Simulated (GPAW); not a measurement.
# AgB2: convergence and level of theory in optics

How far do the settings move the optical read-outs of AgB2?

Method: DFT, PBE, plane-wave PAW (GPAW data sets), scalar-relativistic, RPA, optical limit, in GPAW 26.7.0.

**1. The structure**

It takes space group P6/mmm (No. 191, hexagonal). Conventional cell: a = 3.000 Å, b = 3.000 Å, c = 3.240 Å, α = 90.00°, β = 90.00°, γ = 120.00°. Ag has 12 B at 2.37 Å nearest. Nearest to B lie 3 B at 1.73 Å and 6 Ag at 2.37 Å. Farther neighbours are not listed.

Structure file:

```
Ag B
1.0
     3.00000    0.00000    0.00000
    -1.50000    2.59808    0.00000
     0.00000    0.00000    3.24000
Ag B
1 2
Direct
  0.00000 0.00000 0.00000
  0.66667 0.33333 0.50000
  0.33333 0.66667 0.50000
```

**2. Ground state**

The self-consistent density comes first; it also tells whether there is a gap, which decides the occupations and the need for a Drude term.

This step: DFT, PBE, plane-wave PAW (GPAW data sets), scalar-relativistic, ground state (GPAW 26.7.0).

Contents of gs.py:

```python
from ase import Atoms
from ase.dft.bandgap import bandgap
from gpaw import GPAW, PW, FermiDirac

atoms = Atoms(['Ag', 'B', 'B'],
              cell=[[3.00000000, 0.00000000, 0.00000000],
                    [-1.50000000, 2.59807621, 0.00000000],
                    [0.00000000, 0.00000000, 3.24000000]],
              scaled_positions=[[0.00000000, 0.00000000, 0.00000000],
                                [0.66666667, 0.33333333, 0.50000000],
                                [0.33333333, 0.66666667, 0.50000000]],
              pbc=[True, True, True])
atoms.calc = GPAW(mode=PW(500), xc='PBE', kpts={'size': (9, 9, 7), 'gamma': True},
                  occupations=FermiDirac(0.05), maxiter=150, txt='gs.txt')
print('energy (eV)', atoms.get_potential_energy())
print('Fermi level (eV)', atoms.calc.get_fermi_level())
print('valence electrons', atoms.calc.get_number_of_electrons())
print('gap (eV)', bandgap(atoms.calc, output=None)[0])
print('direct gap (eV)', bandgap(atoms.calc, direct=True, output=None)[0])
atoms.calc.write('gs.gpw')
```

Started as:

```
OMP_NUM_THREADS=1 python gs.py
```

Numbers of over 12 decimals in the logs are rounded to 6 here.

What it wrote:

```text
__  _  _
 | _ |_)|_||  |
 |__||  | ||/\| - 26.7.0

Versions:
  Python: 3.12.14
  ASE:    3.29.0
  Numpy:  2.5.5
  Scipy:  1.18.1
  Libxc:  7.0.0

Input parameters:
  mode=PW(ecut=500.0),
  kpts=MonkhorstPack(size=(9, 9, 7), gamma=True),
  maxiter=150,
  occupations=Occupations(name='fermi-dirac', width=0.05, fixmagmom=False),
  xc=XC(name='PBE')

Diagonalizing LCAO Hamiltonian
Converting LCAO to pw mode

         B  B

[...]
|          0 |       -44.570 |     2.000 |
|        ... |               |           |
|          2 |       -44.502 |     2.000 |
|          3 |        -2.385 |     2.000 |
[...]
|         16 |        21.903 |     0.000 |
|         17 |        28.795 |     0.000 |

No gap
No difference between direct/indirect transitions

--- standard output ---
energy (eV) -13.341546
Fermi level (eV) 12.053099
valence electrons 23.0
gap (eV) 0.0
direct gap (eV) 0.0
[key lines of the parts left out:]
Converged in 9 steps
Free energy:     -13.347011
dipole moment: (-4.694628, -8.131335, -10.140397)  # |e|*Ang
```

Elapsed: 8.9 s, on 1 thread of Arm Neoverse V2, shared host; peak memory 0.14 GiB.

This step gave:

```
energy       : -13.34 eV
Fermi energy : 12.05 eV
electrons    : 23
```

There are states at the Fermi level within the smearing, so the occupations stay smeared and the carriers get a Drude term.

**3. Bands for the response**

The response needs many more empty bands than the density does.

This step: DFT, PBE, plane-wave PAW (GPAW data sets), scalar-relativistic, bands at fixed density (GPAW 26.7.0).

Contents of nscf.py:

```python
from ase.dft.bandgap import bandgap
from gpaw import GPAW, FermiDirac

calc = GPAW('gs.gpw').fixed_density(kpts={'size': (18, 18, 18), 'gamma': True}, nbands=31, convergence={'bands': 25},
                                    occupations=FermiDirac(0.05), txt='nscf.txt')
print('gap (eV)', bandgap(calc, output=None)[0])
print('direct gap (eV)', bandgap(calc, direct=True, output=None)[0])
calc.write('full.gpw', mode='all')
```

Started as:

```
OMP_NUM_THREADS=1 python nscf.py
```

What it wrote:

```text
Diagonalizing LCAO Hamiltonian
Converting LCAO to pw mode
convergence criteria:
- Maximum integral of absolute [eigenst]ate change: 4e-08 eV^2 / valence electron
maximum number of iterations: 150

SCF iterations
|iter     |      energy | eigst |  dens |
|iter:   1||             | +2.35 |       |
|iter:   2||             | +0.41 |       |
|iter:   3||             | -1.40 |       |
|iter:   4||             | -3.15 |       |
|iter:   5||             | -4.67 |       |
|iter:   6||             | -6.50 |       |
|iter:   7||             | -7.51c|       |
SCF steps: 7
  __  _  _
 | _ |_)|_||  |
 |__||  | ||/\| - 26.7.0

Versions:
  Python: 3.12.14
  ASE:    3.29.0
  Numpy:  2.5.5
  Scipy:  1.18.1
  Libxc:  7.0.0

Input parameters:
  mode=PW(ecut=500.0),
  convergence={'bands': 25},
  gpts=array([16, 16, 18]),
  kpts=MonkhorstPack(size=(18, 18, 18), gamma=True),
  maxiter=150,
  nbands=31,
  occupations=Occupations(name='fermi-dirac', width=0.05, fixmagmom=False),
  parallel={},
  xc=XC(name='PBE')

--- standard output ---
gap (eV) 0.0
direct gap (eV) 0.0
```

Run time: 75 s. Hardware: 1 thread; peak memory 0.32 GiB.

**4. Dielectric function, RPA**

Transitions between filled and empty bands, summed over the zone, give the optical response, so mesh, band count and broadening shape it.

The induced potential is part of this response.

This step: DFT, PBE, plane-wave PAW (GPAW data sets), scalar-relativistic, RPA, optical limit (GPAW 26.7.0).

Contents of df.py:

```python
from gpaw.response.df import DielectricFunction

df = DielectricFunction('full.gpw', frequencies={'type': 'nonlinear', 'domega0': 0.03, 'omega2': 8},
                        ecut=50,
                        eta=0.2,
                        nbands=25,
                        rate=0.03,
                        txt='df.txt')
for direction in ['x', 'z']:
    df.get_dielectric_function(xc='RPA', direction=direction, filename=f'df_{direction}.csv')
```

Started as:

```
OMP_NUM_THREADS=1 python df.py
```

What it wrote:

```text
Using integrator: PointIntegrator
NonLinearFrequencyDescriptor(from 0.000 to 88.070 eV, 529 points)
Nonperiodic BCs:  [False False False]
Using integrator: PointIntegrator
NonLinearFrequencyDescriptor(from 0.000 to 88.070 eV, 529 points)
Nonperiodic BCs:  [False False False]
Using integrator: PointIntegrator

Calculating chi0 body with:
    Ground state adapter containing:
    Number of spins: 1
    Number of kpoints: 5832
    Number of irreducible kpoints: 370
    Number of completely occupied states: 10
    Number of partially occupied states: 13

[...]
Integral kind: spectral function wings

Calculating drude chi0 with:
    Number of frequency points:529
    Plasma frequency decay rate: 0.03 eV

    Ground state adapter containing:
    Number of spins: 1
    Number of kpoints: 5832
    Number of irreducible kpoints: 370
    Number of completely occupied states: 10
    Number of partially occupied states: 13

Symmetries of q_c:
    Direct symmetries (Uq -> q): 24
    Indirect symmetries (TUq -> q): 0
In total 24 allowed symmetries.

370 groups of equivalent kpoints. 93.655693% reduction.

Integral kind: intraband
Plasma frequency:
[[ 7.68+0.j  0.  +0.j  0.  +0.j]
 [ 0.  +0.j  7.68+0.j  0.  +0.j]
 [ 0.  +0.j  0.  +0.j 10.24-0.j]]
```

Wall time 18 s (1 thread); peak memory 0.25 GiB.

Sum at mesh points, not converged in k. Table of Im ε by photon energy; read off at these points:

| photon energy (eV) | E ∥ x | E ∥ z |
| --- | --- | --- |
| 0.50 | 34.2 | 50.3 |
| 1.00 | 9.53 | 6.73 |
| 1.38 | 11.6 | 3.49 |
| 1.50 | 10.7 | 3.45 |
| 2.00 | 6.22 | 4.50 |
| 2.50 | 3.35 | 4.28 |
| 3.00 | 2.49 | 4.89 |
| 3.50 | 2.71 | 4.86 |
| 4.00 | 2.72 | 4.39 |
| 4.50 | 2.58 | 3.78 |
| 5.00 | 3.05 | 4.11 |
| 5.50 | 3.68 | 5.37 |
| 6.00 | 5.28 | 5.99 |
| 6.50 | 7.33 | 6.89 |
| 7.00 | 9.76 | 7.22 |
| 7.21 | 10.4 | 8.07 |
| 7.50 | 10.1 | 7.05 |
| 8.00 | 9.00 | 7.08 |
| 8.50 | 8.09 | 6.09 |
| 9.00 | 6.72 | 5.69 |
| 9.50 | 6.25 | 4.25 |
| 10.00 | 5.67 | 4.24 |
| 10.50 | 5.12 | 3.80 |
| 11.00 | 4.64 | 3.44 |
| 11.50 | 4.06 | 3.13 |
| 12.00 | 3.82 | 3.37 |
| 12.50 | 3.61 | 3.21 |
| 13.00 | 4.16 | 2.87 |
| 13.50 | 3.51 | 3.27 |
| 14.00 | 2.90 | 2.59 |
| 14.50 | 2.40 | 2.19 |
| 15.00 | 1.92 | 2.03 |
| 15.50 | 1.81 | 1.97 |
| 16.00 | 1.69 | 1.84 |
| 16.50 | 1.62 | 1.57 |
| 17.00 | 1.45 | 1.29 |
| 17.50 | 1.22 | 1.06 |
| 18.00 | 1.11 | 0.918 |
| 18.50 | 0.943 | 0.781 |
| 19.00 | 0.839 | 0.764 |
| 19.50 | 0.802 | 0.819 |
| 20.00 | 0.680 | 0.816 |
| 20.50 | 0.555 | 0.685 |
| 21.00 | 0.506 | 0.625 |
| 21.50 | 0.517 | 0.655 |
| 22.00 | 0.498 | 0.649 |
| 22.50 | 0.462 | 0.653 |
| 23.00 | 0.427 | 0.646 |
| 23.50 | 0.403 | 0.600 |
| 24.00 | 0.394 | 0.541 |
| 24.50 | 0.389 | 0.635 |

The most distinct maxima of the Im ε (E ∥ x) lie at 1.38 and 7.21 eV, the highest at 1.38 eV. 

**5. Carrier damping, 0.4 eV**

The Drude term's damping is changed.

Edit df.py of step 4 so:

```diff
@@ -6,5 +6,5 @@
                         nbands=25,
-                        rate=0.03,
+                        rate=0.4,
                         txt='df.txt')
-for direction in ['x', 'z']:
+for direction in ['x']:
     df.get_dielectric_function(xc='RPA', direction=direction, filename=f'df_{direction}.csv')
```

Started as:

```
OMP_NUM_THREADS=1 python df.py
```

What it wrote:

```text
Using integrator: PointIntegrator
NonLinearFrequencyDescriptor(from 0.000 to 88.070 eV, 529 points)
Nonperiodic BCs:  [False False False]
Using integrator: PointIntegrator
NonLinearFrequencyDescriptor(from 0.000 to 88.070 eV, 529 points)
Nonperiodic BCs:  [False False False]
Using integrator: PointIntegrator

Calculating chi0 body with:
    Ground state adapter containing:
    Number of spins: 1
    Number of kpoints: 5832
    Number of irreducible kpoints: 370
    Number of completely occupied states: 10
    Number of partially occupied states: 13

[...]
Integral kind: spectral function wings

Calculating drude chi0 with:
    Number of frequency points:529
    Plasma frequency decay rate: 0.4 eV

    Ground state adapter containing:
    Number of spins: 1
    Number of kpoints: 5832
    Number of irreducible kpoints: 370
    Number of completely occupied states: 10
    Number of partially occupied states: 13

Symmetries of q_c:
    Direct symmetries (Uq -> q): 24
    Indirect symmetries (TUq -> q): 0
In total 24 allowed symmetries.

370 groups of equivalent kpoints. 93.655693% reduction.

Integral kind: intraband
Plasma frequency:
[[ 7.68+0.j  0.  +0.j  0.  +0.j]
 [ 0.  +0.j  7.68+0.j  0.  +0.j]
 [ 0.  +0.j  0.  +0.j 10.24-0.j]]
```

Elapsed: 18 s, on 1 thread; peak memory 0.25 GiB.

The runs together. The Im ε by photon energy; read off at these points:

```csv
photon energy (eV),base run,"carrier damping, 0.4 eV"
1.0,9.53,-
1.4,11.5,25.0
2.0,6.22,11.2
3.0,2.49,4.04
4.0,2.72,3.39
5.0,3.05,3.39
6.0,5.28,5.48
7.0,9.76,9.89
7.2,10.4,10.5
8.0,9.00,9.08
9.0,6.72,6.78
10.0,5.67,5.72
11.0,4.64,4.67
12.0,3.82,3.85
13.0,4.16,4.18
14.0,2.90,2.92
15.0,1.92,1.93
16.0,1.69,1.70
17.0,1.45,1.46
18.0,1.11,1.12
19.0,0.839,0.845
20.0,0.680,0.686
21.0,0.506,0.511
22.0,0.498,0.502
23.0,0.427,0.431
24.0,0.394,0.397
```

The most distinct maxima of the Im ε (base run) lie at 1.38 and 7.21 eV, the highest at 1.38 eV. 

**6. ALDA kernel**

ALDA on top of RPA lets exchange and correlation respond too.

This step: DFT, PBE, plane-wave PAW (GPAW data sets), scalar-relativistic, linear-response TDDFT with the ALDA kernel, optical limit (GPAW 26.7.0).

Contents of df.py:

```python
from gpaw.response.df import DielectricFunction

df = DielectricFunction('full.gpw', frequencies={'type': 'nonlinear', 'domega0': 0.03, 'omega2': 8},
                        ecut=50,
                        eta=0.2,
                        nbands=25,
                        rate=0.03,
                        txt='df.txt')
for direction in ['x']:
    df.get_dielectric_function(xc='ALDA', direction=direction, filename=f'df_{direction}.csv')
```

Started as:

```
OMP_NUM_THREADS=1 python df.py
```

What it wrote:

```text
Using integrator: PointIntegrator
NonLinearFrequencyDescriptor(from 0.000 to 88.070 eV, 529 points)
Nonperiodic BCs:  [False False False]
Using integrator: PointIntegrator
NonLinearFrequencyDescriptor(from 0.000 to 88.070 eV, 529 points)
Nonperiodic BCs:  [False False False]
Using integrator: PointIntegrator

Calculating chi0 body with:
    Ground state adapter containing:
    Number of spins: 1
    Number of kpoints: 5832
    Number of irreducible kpoints: 370
    Number of completely occupied states: 10
    Number of partially occupied states: 13

[...]
Integral kind: spectral function wings

Calculating drude chi0 with:
    Number of frequency points:529
    Plasma frequency decay rate: 0.03 eV

    Ground state adapter containing:
    Number of spins: 1
    Number of kpoints: 5832
    Number of irreducible kpoints: 370
    Number of completely occupied states: 10
    Number of partially occupied states: 13

Symmetries of q_c:
    Direct symmetries (Uq -> q): 24
    Indirect symmetries (TUq -> q): 0
In total 24 allowed symmetries.

370 groups of equivalent kpoints. 93.655693% reduction.

Integral kind: intraband
Plasma frequency:
[[ 7.68+0.j  0.  +0.j  0.  +0.j]
 [ 0.  +0.j  7.68+0.j  0.  +0.j]
 [ 0.  +0.j  0.  +0.j 10.24-0.j]]
```

Wall time 19 s (1 thread); peak memory 0.39 GiB.

The Im ε has structure finer than the step of the table below, so its rows give means over 1 eV, whole bins alone (the curve runs from 0.305 to 25.0 eV). Peaks (eV: height): base run 1.4: 11.6, 7.2: 10.4; ALDA kernel 1.4: 11.6, 7.2: 10.5.

The runs together. The Im ε by photon energy; means over each step:

```csv
photon energy (eV),base run,ALDA kernel
1,13.2,13.3
2,6.41,6.41
3,2.65,2.65
4,2.70,2.70
5,3.00,3.00
6,5.36,5.37
7,9.39,9.44
8,9.03,9.07
9,6.91,6.90
10,5.69,5.68
11,4.61,4.62
12,3.79,3.80
13,3.91,3.92
14,2.92,2.91
15,1.98,1.98
16,1.71,1.71
17,1.44,1.44
18,1.09,1.09
19,0.849,0.846
20,0.678,0.678
21,0.521,0.524
22,0.494,0.499
23,0.428,0.429
24,0.398,0.402
```

[end of part 1 of 2]

[Machine, clock and banner lines and Python warnings are left out of the logs.]

[Logs are printed without paths, hosts, clocks, repeated set-up lines and the standing remarks that a program may print on its own settings, such as how far it seeks lower states.]

[Hosts, paths, dates, database ids (printed as entryN), source tags and the programs' standing remarks are cut or masked in the printed files.]
